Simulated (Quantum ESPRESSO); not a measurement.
Consider CaS (Oldhamite), space group Fm-3m.

The structure is cubic, space group Fm-3m (No. 225). Conventional cell: a = 5.562 Å, b = 5.562 Å, c = 5.562 Å, α = 90.00°, β = 90.00°, γ = 90.00°. Ca has 6 S at 2.78 Å nearest. S has 6 Ca at 2.78 Å nearest. Farther neighbours and most contacts between anions are not listed.

```cif
data_structure
_symmetry_space_group_name_H-M 'P 1'
_symmetry_Int_Tables_number 1
_cell_length_a 3.9331
_cell_length_b 3.9331
_cell_length_c 3.9331
_cell_angle_alpha 60.000
_cell_angle_beta 60.000
_cell_angle_gamma 60.000
_cell_volume 43.02
loop_
_atom_site_label
_atom_site_type_symbol
_atom_site_fract_x
_atom_site_fract_y
_atom_site_fract_z
_atom_site_occupancy
Ca1 Ca 0.00000 0.00000 0.00000 1
S2 S 0.50000 0.50000 0.50000 1
```

Level of theory: DFT LDA, scalar-relativistic, plane waves, PseudoDojo norm-conserving pseudopotentials, in Quantum ESPRESSO 7.5. Run with cutoff 72 Ry, 8×8×8 k-mesh, fixed occupations, acoustic sum rule “simple”.

Unit eigenvectors of the mass-weighted matrix after the sum rule; no LO-TO term.

The database entry behind the starting cell differs from later determinations by our own check (0.1 to 0.3 % short, probably kX units), so it need not match the best structure at ambient conditions.

Question: Give the vibrational modes at Γ at this level of theory.

2 atoms give 6 modes, of which three are translations at zero and 3 are optical. In the optical mode the centre of mass rests, so S takes the share M(Ca)/(M(S) + M(Ca)) = 56 % of the kinetic energy. The highest mode in this list at Γ, 242.6 cm⁻¹, has its largest share on S (56 % of the kinetic energy).

Modes at Γ, with each element's share of the kinetic energy:

| mode | frequency (cm⁻¹) | symmetry | Ca % | S % |
| --- | --- | --- | --- | --- |
| 1 | 0.0 | acoustic | 56 | 44 |
| 2 | 0.0 | acoustic | 56 | 44 |
| 3 | 0.0 | acoustic | 56 | 44 |
| 4 | 242.6 | T1u | 44 | 56 |
| 5 | 242.6 | T1u | 44 | 56 |
| 6 | 242.6 | T1u | 44 | 56 |

Displacements in mode 5 (242.6 cm⁻¹), the largest set to 1:
```
Ca1  0.00  0.00 -0.80
S2   0.00  0.00  1.00
```

Measured cost of this study's runs, whether or not they are used above (LDA, CaS, 2 atoms, k-mesh 8×8×8, cutoff 72 Ry), on shared hosts:

| program | run | hardware | wall time |
| --- | --- | --- | --- |
| Quantum ESPRESSO's pw.x | SCF | 4 MPI ranks of Intel Xeon at 2.70GHz | 11 s |
| Quantum ESPRESSO's ph.x | phonons by linear response | 4 MPI ranks of Intel Xeon at 2.70GHz | 2.5 min |
| Quantum ESPRESSO's dynmat.x | zone-centre modes, IR and Raman | 1 thread of Intel Xeon at 2.70GHz | 0.73 s |

Each time is that of one step. Some steps read the files of earlier runs, which need not all be listed here.

[Host names and launcher messages were left out of these logs when they were recorded.]

[Logs are printed without paths, hosts, clocks, repeated set-up lines and the standing remarks that a program may print on its own settings, such as how far it seeks lower states.]

[Hosts, paths, dates, database ids (printed as entryN), source tags and the programs' standing remarks are cut or masked in the printed files.]
